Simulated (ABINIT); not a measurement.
# Quasiparticle gap of LiBr (Fm-3m) in ABINIT

Aim: the G0W0 gap of LiBr (Fm-3m) on PBE, step by step.

Method: PBE and many-body steps on it, plane waves, in ABINIT 10.8.3.

Most raw output is cut from this account.

### Step 1. Set-up

The structure is cubic, space group Fm-3m (No. 225). The conventional cell has a = 5.501 Å, b = 5.501 Å, c = 5.501 Å, α = 90.00°, β = 90.00°, γ = 90.00°. Nearest to Li lie 6 Br at 2.75 Å. Nearest to Br lie 6 Li at 2.75 Å. Farther neighbours and most contacts between anions are not listed.

The cell and positions come from the Crystallography Open Database and are kept as given unless a step says otherwise.

### Step 2. Ground state

This step: ABINIT 10.8.3; DFT, PBE, plane waves, norm-conserving pseudopotentials.

The ground-state density comes first.

Contents of run.abi:

```
acell 3*1.0 Angstrom
rprim 
  0.000000000000 2.750650000000 2.750650000000
  2.750650000000 0.000000000000 2.750650000000
  2.750650000000 2.750650000000 0.000000000000
ntypat 2
znucl 3 35
natom 2
typat 1 2
xred 
  0.000000000000 0.000000000000 0.000000000000
  0.500000000000 0.500000000000 0.500000000000
pp_dirpath "pseudos"
pseudos "Li.upf, Br.upf"
ecut 33
ngkpt 6 6 6
nshiftk 1
shiftk 0 0 0
kptopt 1
chksymbreak 0
nband 10
occopt 1
tolvrs 1e-10
nstep 60
prtwf 0
optforces 0
optstress 0
indata_prefix "in"
outdata_prefix "out"
tmpdata_prefix "tmp"
```

On the command line:

```bash
$ OMP_NUM_THREADS=1 mpirun -n 4 abinit run.abi > log
```

The job ended after 5.1 s (4 MPI ranks of Arm Neoverse V1, shared host; peak memory 0.28 GiB).

This step gave:

```
total energy               : -627.2511 eV
gap                        : 4.938 eV
k of the valence top       : 0, 0, 0
k of the conduction bottom : 0, 0, 0
least direct gap           : 4.938 eV
```

The gap is direct, at Γ.

### Step 3. Bands along the symmetry lines

Levels along a band path, at the cheap level, show where the edges lie and whether the meshes to come will hold them.

Contents of run.abi:

```
acell 3*1.0 Angstrom
rprim 
  0.000000000000 2.750650000000 2.750650000000
  2.750650000000 0.000000000000 2.750650000000
  2.750650000000 2.750650000000 0.000000000000
ntypat 2
znucl 3 35
natom 2
typat 1 2
xred 
  0.000000000000 0.000000000000 0.000000000000
  0.500000000000 0.500000000000 0.500000000000
pp_dirpath "pseudos"
pseudos "Li.upf, Br.upf"
ecut 33
iscf -2
irdden 1
kptopt 0
nkpt 50
kpt 
  0.00000000 0.00000000 0.00000000
  0.06250000 0.00000000 0.06250000
  0.12500000 0.00000000 0.12500000
  0.18750000 0.00000000 0.18750000
  0.25000000 0.00000000 0.25000000
  0.31250000 0.00000000 0.31250000
  0.37500000 0.00000000 0.37500000
  0.43750000 0.00000000 0.43750000
  0.50000000 0.00000000 0.50000000
  0.51562500 0.03125000 0.51562500
  0.53125000 0.06250000 0.53125000
  0.54687500 0.09375000 0.54687500
  0.56250000 0.12500000 0.56250000
  0.57812500 0.15625000 0.57812500
  0.59375000 0.18750000 0.59375000
  0.60937500 0.21875000 0.60937500
  0.62500000 0.25000000 0.62500000
  0.37500000 0.37500000 0.75000000
  0.32812500 0.32812500 0.65625000
  0.28125000 0.28125000 0.56250000
  0.23437500 0.23437500 0.46875000
  0.18750000 0.18750000 0.37500000
  0.14062500 0.14062500 0.28125000
  0.09375000 0.09375000 0.18750000
  0.04687500 0.04687500 0.09375000
  0.00000000 0.00000000 0.00000000
  0.06250000 0.06250000 0.06250000
  0.12500000 0.12500000 0.12500000
  0.18750000 0.18750000 0.18750000
  0.25000000 0.25000000 0.25000000
  0.31250000 0.31250000 0.31250000
  0.37500000 0.37500000 0.37500000
  0.43750000 0.43750000 0.43750000
  0.50000000 0.50000000 0.50000000
  0.50000000 0.46875000 0.53125000
  0.50000000 0.43750000 0.56250000
  0.50000000 0.40625000 0.59375000
  0.50000000 0.37500000 0.62500000
  0.50000000 0.34375000 0.65625000
  0.50000000 0.31250000 0.68750000
  0.50000000 0.28125000 0.71875000
  0.50000000 0.25000000 0.75000000
  0.50000000 0.21875000 0.71875000
  0.50000000 0.18750000 0.68750000
  0.50000000 0.15625000 0.65625000
  0.50000000 0.12500000 0.62500000
  0.50000000 0.09375000 0.59375000
  0.50000000 0.06250000 0.56250000
  0.50000000 0.03125000 0.53125000
  0.50000000 0.00000000 0.50000000
istwfk *1
nband 12
nbdbuf 2
tolwfr 1e-08
nstep 40
prtwf 0
prtvol 0
indata_prefix "in"
outdata_prefix "out"
tmpdata_prefix "tmp"
```

Run time: 6.5 s. Hardware: 4 MPI ranks; peak memory 0.26 GiB; 26 s of CPU time.

This step gave:

- gap: 4.933 eV
- k of the valence top: 0.0938, 0.0938, 0.1875
- k of the conduction bottom: 0, 0, 0
- least direct gap: 4.938 eV

The gap is 4.933 eV, −0.005 eV from the run before at this level.

The electronic bands at the labelled points (eV, zero at the top of the highest filled band; v1 is the highest filled band, c1 the lowest empty one):

```tsv
point	v4	v3	v2	v1	c1	c2	c3	c4
Γ	-13.44	0.00	0.00	0.00	4.93	10.51	10.51	10.51
halfway	-13.13	-1.59	-0.62	-0.62	7.16	8.25	8.36	11.05
X	-12.78	-2.88	-1.14	-1.14	6.24	7.12	11.61	12.43
halfway	-12.78	-2.78	-1.38	-1.07	6.42	7.54	11.30	11.59
U	-12.80	-2.49	-1.85	-0.86	6.64	8.73	10.30	10.57
jump to K	-12.80	-2.49	-1.85	-0.86	6.64	8.73	10.30	10.57
halfway	-13.12	-1.81	-0.90	-0.09	6.72	8.86	8.96	9.34
Γ	-13.44	0.00	0.00	0.00	4.93	10.51	10.51	10.51
halfway	-13.21	-1.68	-0.14	-0.14	5.97	9.20	9.20	9.74
L	-12.97	-2.88	-0.27	-0.27	5.62	8.11	8.11	11.75
halfway	-12.88	-2.60	-1.34	-0.61	7.06	7.88	9.22	10.67
W	-12.78	-2.14	-2.14	-1.14	8.01	8.57	9.45	9.45
halfway	-12.78	-2.68	-1.47	-1.14	6.76	7.83	10.60	10.98
X	-12.78	-2.88	-1.14	-1.14	6.24	7.12	11.61	12.43
```

### Step 4. Empty states on the mesh, 4×4×4 mesh, 40 bands

The sums over transitions need many empty states on a uniform mesh; this step solves for them.

Contents of run.abi:

```
acell 3*1.0 Angstrom
rprim 
  0.000000000000 2.750650000000 2.750650000000
  2.750650000000 0.000000000000 2.750650000000
  2.750650000000 2.750650000000 0.000000000000
ntypat 2
znucl 3 35
natom 2
typat 1 2
xred 
  0.000000000000 0.000000000000 0.000000000000
  0.500000000000 0.500000000000 0.500000000000
pp_dirpath "pseudos"
pseudos "Li.upf, Br.upf"
ecut 33
ngkpt 4 4 4
nshiftk 1
shiftk 0 0 0
kptopt 1
chksymbreak 0
iscf -2
irdden 1
istwfk *1
nband 40
nbdbuf 4
tolwfr 1e-09
nstep 60
prtvol 0
indata_prefix "in"
outdata_prefix "out"
tmpdata_prefix "tmp"
```

Run time: 5.7 s. Hardware: 4 MPI ranks; peak memory 0.25 GiB; 22 s of CPU time.

Numbers from this step:

```
gap                                                           : 4.938 eV
k of the valence top                                          : 0, 0, 0
k of the conduction bottom                                    : 0, 0, 0
least direct gap                                              : 4.938 eV
k points computed                                             : 8
lowest point of the top converged band, above the valence top : 41.71 eV
```

On this mesh the gap is 4.938 eV.

### Step 5. Screening, 4×4×4 mesh, 36 bands, screening to 108.8 eV

The RPA dielectric matrix is built and inverted for each q.

This step: RPA screening on PBE, plane waves, norm-conserving pseudopotentials.

run.abi, as its differences from that of step 4:

```diff
@@ -20,10 +20,11 @@
 chksymbreak 0
-iscf -2
-irdden 1
 istwfk *1
-nband 40
-nbdbuf 4
-tolwfr 1e-09
-nstep 60
-prtvol 0
+occopt 1
+irdwfk 1
+optdriver 3
+nband 36
+ecuteps 4
+inclvkb 2
+awtr 1
+symchi 1
 indata_prefix "in"
```

Wall time 3.7 s (4 MPI ranks); peak memory 0.42 GiB.

This step gave:

```
ε∞ with local fields, on this mesh, along the program's q direction : 3.337
the same without local fields                                       : 3.948
plasma frequency                                                    : 18.20 eV
plane waves in the screening matrix                                 : 113
```

Local fields lower ε∞ by 15 %. On a Γ-centred mesh this coarse the value itself is usually too large, while a short band sum pulls it down.

### Step 6. Self-energy, 4×4×4 mesh, 36 bands, screening to 108.8 eV

The self-energy is evaluated for the states that the input lists, and the levels follow from it, in one-shot runs by the linearised quasiparticle equation.

This step: G0W0 on PBE, plane waves, norm-conserving pseudopotentials.

run.abi, as its differences from that of step 5:

```diff
@@ -23,8 +23,15 @@
 irdwfk 1
-optdriver 3
+optdriver 4
 nband 36
+gwcalctyp 0
+ecutsigx 33
+symsigma 1
+nkptgw 1
+kptgw 
+  0.0000000000 0.0000000000 0.0000000000
+bdgw 
+  3 9
 ecuteps 4
-inclvkb 2
-awtr 1
-symchi 1
+irdscr 1
+ppmodel 1
 indata_prefix "in"
```

Wall time 2.5 s (4 MPI ranks); peak memory 0.14 GiB.

This step gave:

```yaml
g0w0_gap_on_the_points_computed: 6.868 eV
starting_gap_on_the_mesh: 4.938 eV
k_of_the_valence_top: 0, 0, 0
k_of_the_conduction_bottom: 0, 0, 0
z_at_the_valence_top: 0.811
z_at_the_conduction_bottom: 0.842
least_direct_g0w0_gap_on_the_computed_points: 6.868 eV
```

The gap on the mesh goes from 4.94 eV to 6.87 eV, a correction of +1.93 eV.

Limits: finite bands, cutoff and mesh; no spin-orbit coupling; coarse k mesh. v1 is the top filled band, c1 the lowest empty one. Levels before and after the correction, in eV, zero at the valence-band top of each column:

```tsv
	conduction bottom	valence top
Kohn-Sham	4.94	0.00
G0W0	6.87	0.00
```

```tsv
	level	energy (eV)
Kohn-Sham	Γ v3-v1	0.000
Kohn-Sham	Γ c1	4.938
Kohn-Sham	Γ c2-c4	10.519
G0W0	Γ v3-v1	0.000
G0W0	Γ c1	6.868
G0W0	Γ c2-c4	12.671
```

### Step 7. Where the time went

Times are wall times on 4 MPI ranks of Arm Neoverse V1, shared host, good to a factor of about two.

```tsv
step	time	share	memory (GiB)
ground state	5.1 s	22 %	0.28
bands along the symmetry lines	6.5 s	28 %	0.26
empty states on the mesh	5.7 s	24 %	0.25
screening	3.7 s	16 %	0.42
self-energy	2.5 s	11 %	0.14
```

### Step 8. Summary of results

| Quantity | Value |
| --- | --- |
| PBE gap | 4.93 eV, indirect (only 5 meV under the direct gap) |
| G0W0 gap on the mesh | 6.87 eV |
| GW settings | 4×4×4 mesh, 36 bands, screening to 108.8 eV, Godby-Needs plasmon pole |
| known limits | not at the basis limit; no spin-orbit coupling; coarse k mesh |

**Reading.** G0W0 moves the gap on the mesh from 4.94 eV to 6.87 eV (+1.93 eV), with Z of 0.81 and 0.84 at the edges. Local fields lower the RPA ε∞ on this mesh from 3.95 to 3.34; a Γ-centred mesh this coarse tends to raise both, most where the direct gap is narrow, while a short band sum lowers them. Only 1 of the mesh's irreducible points was corrected, so a valley elsewhere could overtake. Bands and cutoff are finite, so the gap is not at the basis limit. The miss can reach some tenths of an eV and take either sign; the mesh is an error of its own. In the G0W0 run levels were corrected at 1 k point alone, so a gap called «on the mesh» is the least over those, and an edge elsewhere would be missed. The 4×4×4 mesh is coarse for this cell, which bears on the long-range parts of exchange and screening. The many-body steps are scalar-relativistic: spin-orbit coupling is not in them.

[Paths, hosts, dates, memory and timing lines, banners, echoed tables and standing remarks are left out of the program output.]

[Logs are printed without paths, hosts, clocks, repeated set-up lines and the standing remarks that a program may print on its own settings, such as how far it seeks lower states.]

[Runs of the session that timed out or met a known fault of the program may be left out.]

[Hosts, paths, dates, database ids (printed as entryN), source tags and the programs' standing remarks are cut or masked in the printed files.]

[G0W0 gaps are taken among the corrected bands and points alone; a level outside them can change the order at an edge.]

[Where the unnamed code stands beside ABINIT at settings called matched, ABINIT's density can come from a denser mesh and the files from another edition; pairs whose starting gaps differed by over 0.03 eV were left out, so agreement reads better than it is.]
